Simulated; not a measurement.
# Charge state +1 of V_I in MgI2 (P-3m1), part 2 of 2

Wanted: the geometry of V_I at charge +1 in MgI2 (P-3m1), and the states that it brings. We take a cell of 54 host atoms with 1 I taken out.

Plane-wave PAW DFT, PBEsol and PBEsol with spin-orbit coupling; relaxation and single points of a defect supercell at fixed charge in a uniform background.

So far. Step 3 (Single point on the relaxed structure): Under PBEsol at one point at (¼, ¼, ¼), the highest filled state is spread over 22 of 53 atoms, and the lowest empty one, 3.34 eV above it, is spread over 16 of 53 atoms.

## 3. Single point on the relaxed structure (continued)

Level of this step: plane-wave PAW DFT, PBEsol; single point of a supercell at fixed charge in a uniform background; PAW set soft_1.

Löwdin populations of the atoms near the centre, and their excess over far atoms of the same element, which can also hold differences between inequivalent host sites (the log counts sites from 0):

| atom | distance from the centre (Å) | electrons | excess |
| --- | --- | --- | --- |
| Mg45 | 3.22 | 8.651 | -0.002 |
| Mg51 | 3.23 | 8.650 | -0.002 |
| Mg27 | 3.23 | 8.650 | -0.002 |
| I46 | 3.94 | 17.537 | -0.016 |
| I23 | 3.94 | 17.537 | -0.016 |
| I28 | 3.96 | 17.537 | -0.016 |
| I44 | 4.10 | 17.534 | -0.019 |
| I32 | 4.10 | 17.533 | -0.019 |

## 4. Single point, PBEsol with spin-orbit coupling

Spin–orbit coupling can split band edges and defect states; the structure is kept. This run also reports how far each state near the gap is spread.

Input file qp1.soc/input.yaml:

```yaml
crystal:
  checkpoint: "../qp1.relax.run"
  host: checkpoint
total_charge: 1
basis:
  ecutwfc: 420
  xc_grid: 2
hamiltonian:
  xc: pbesol
  pseudopotentials: { kind: paw_fr, paw: { folder: soft_1 }, xc_functional: pbe }
kpoints:
  mp_grid: { grid: [1, 1, 1], shift: [0.25, 0.25, 0.25] }
magnetization:
  noncollinear: true
  spin_orbit: true
scf:
  occupations: { method: fixed }
  max_iter: 100
output:
  forces: true
  charged_corrections:
    epsilon: [4.46, 4.46, 3.81]
    static_epsilon: [8.67, 8.67, 4.48]
    defect_position: [0.555556, 0.444444, 0.381227]
  eigenvalues: true
  eigenstates: { localisation: true }
  populations: true
checkpoint:
  write: "../qp1.soc.run"
  compress: false
  write_wavefunctions: false
  write_every: 100000
```

Command:

```sh
$ dft run input.yaml --threads 5 --pin off --max-ram 65945MiB --backend cuda --events-out ev --progress --plain --runs-dir out
```

Numbers of over 12 decimals in the logs are rounded to 6 here.

The program printed:

```text
[...]
non-collinear run that drives no moment, with spin-orbit: no starting moment large enough to seed its density (crystal.atoms[].spin), no starting occupations that ask for one, no magnetisation constraint and no magnetic field, so the semilocal B_xc is pinned [...]
[...]
GPU FFT provider: cuFFT
GPU libraries: cuBLAS 13.8.2, cuFFT 12.4.0, cuSOLVER 12.3.4
Crystal: 53 atoms, lattice volume = 1867.872 Å³
Basis set: ecut = 420 eV, 36557 PW (Γ), exchange–correlation on 180×180×192 points (8 copies of the dense FFT grid, shifted against one another)
Bands: 930, of which v1, the nominal top of the filled ones, is band 774 counted from 1 (773 counted from 0)
Symmetry: 1 space group operations + 1 with time reversal
k-points: 1
Projection manifold: j_resolved (fully-relativistic pseudo-atomic orbitals)
[...]
[... 11 atoms left out ...]
  atom  44  I      0.00026074     0.00133032    -0.01097495
  atom  45  Mg    -0.01196120     0.00859018    -0.01043275
  atom  46  I     -0.01040658    -0.00553519     0.01111102
  [... 3 atoms left out ...]
  atom  50  I      0.00057502    -0.00392010    -0.01249081
  atom  51  Mg     0.00000509    -0.01597987    -0.01279525
  [... 2 atoms left out ...]
  max |Σ_I F_I| component: 1.85e-5 eV/Å
[...]
--- Band table (eV) ---
[...]
--- Löwdin populations: 53 sites ---
  site symbol       q [e]
     0     Mg      8.6540
     1      I     17.5560
  [... 18 atoms left out ...]
    20      I     17.5312
  [... 1 atom left out ...]
    22      I     17.5343
  [... 3 atoms left out ...]
    26     Mg      8.6537
    27      I     17.5344
  [... 3 atoms left out ...]
    31      I     17.5306
  [... 11 atoms left out ...]
    43      I     17.5312
    44     Mg      8.6544
    45      I     17.5343
  [... 3 atoms left out ...]
    49      I     17.5346
    50     Mg      8.6538
  [... 2 atoms left out ...]
  spilling = 0.005326 (of n_electrons = 774.000000)
[key lines of the parts left out:]
SCF converged after 11 iterations
Magnetization: |M| = 0.0000 μB,  M = (+0.0000, +0.0000, +0.0000) μB
Free energy (F): -294717.560457 eV
Fermi energy:    4.751967 eV
```

Run time: 17 s. Hardware: 1 × NVIDIA H100 80GB HBM3 with 5 threads of AMD EPYC 7R13 (Zen 3), shared host; peak memory 5.8 GiB; 50 s of CPU time.

In the SCF lines HF is the Harris–Foulkes energy and dr2 the Hartree energy of the density residual, in eV; the loop may stop once dr2 is under the threshold and the program's other checks hold. Hψ counts applications of the Hamiltonian.

Under PBEsol with spin-orbit coupling at one point at (¼, ¼, ¼) the largest force component on this structure is 0.02 eV/Å.

Under PBEsol with spin-orbit coupling at one point at (¼, ¼, ¼), the highest filled state is spread over 25 of 53 atoms, and the lowest empty one, 3.10 eV above it, is spread over 16 of 53 atoms.

From the caveats of place-levels on the PBEsol with spin-orbit coupling run of this state at one point at (¼, ¼, ¼), each cut to its opening words:

- charge +1: how wide its charge is, is not read beside other atoms or cores, and a band state would take no correction
- charge +1: its alignment with the host at atomic sites is doubtful: the mean over the far sites moves by -0.1563 eV from their farther parts to their nearer, more than [...]

## 5. Summary of results

```yaml
charge: +1
energy_gained_in_the_first_finished_relaxation_of_this_state_as_set_up: 0.76 eV, from the randomly displaced start
largest_displacement_from_the_ideal_sites_pbesol: 0.33 Å
atoms_nearest_to_the_centre_pbesol: Mg 3.22, Mg 3.23, Mg 3.23, I 3.94, I 3.94, I 3.96 Å
correction_by_place_levels_image_charge_and_alignment_pbesol_with_spin_orbit_coupling: -0.02 eV
highest_filled_state_at_the_first_k_point_pbesol_one_point_at: spread over 22 of 53 atoms
lowest_empty_state_at_the_first_k_point_pbesol_one_point_at: 3.34 eV above it, spread over 16 of 53 atoms
highest_filled_state_at_the_first_k_point_pbesol_with_spin_orbit_coupling_one_point_at: spread over 25 of 53 atoms
lowest_empty_state_at_the_first_k_point_pbesol_with_spin_orbit_coupling_one_point_at: 3.10 eV above it, spread over 16 of 53 atoms
```

In words: At charge +1 the cell relaxes by 0.76 eV from its start (a figure that depends in part on that start) in its first finished relaxation; after the last one (PBEsol) atoms stand up to 0.33 Å from the ideal sites; at the first k-point (PBEsol, one point at (¼, ¼, ¼)) the highest filled state is spread over 22 of 53 atoms and the lowest empty one lies 3.34 eV above it. place-levels (PBEsol with spin-orbit coupling) holds charge +1 at 0 μB, and puts (+1/0) at 2.33 eV (no change of the lowest state) above the valence top, with a gap of 3.17 eV. The energy fell by 0.763 eV from the randomly displaced start; against the sites as typed, Mg27 ends farthest off, by 0.33 Å. What this leaves open (PBEsol results): one k-point off the zone centre stands for the whole zone; PBEsol makes the gap too small and tends to spread out bound carriers; spin–orbit coupling, which can matter with heavy atoms, is left out.

[Logs are printed without paths, hosts, clocks, repeated set-up lines and the standing remarks that a program may print on its own settings, such as how far it seeks lower states.]

[Hosts, paths, dates, database ids (printed as entryN), source tags and the programs' standing remarks are cut or masked in the printed files.]

[A defect's name tells the site on which it was built; relaxed atoms can leave that site.]

[For some hosts the program warned that the k-mesh of the response run may be too coarse for force constants and the static dielectric constant; such warnings are not shown here.]
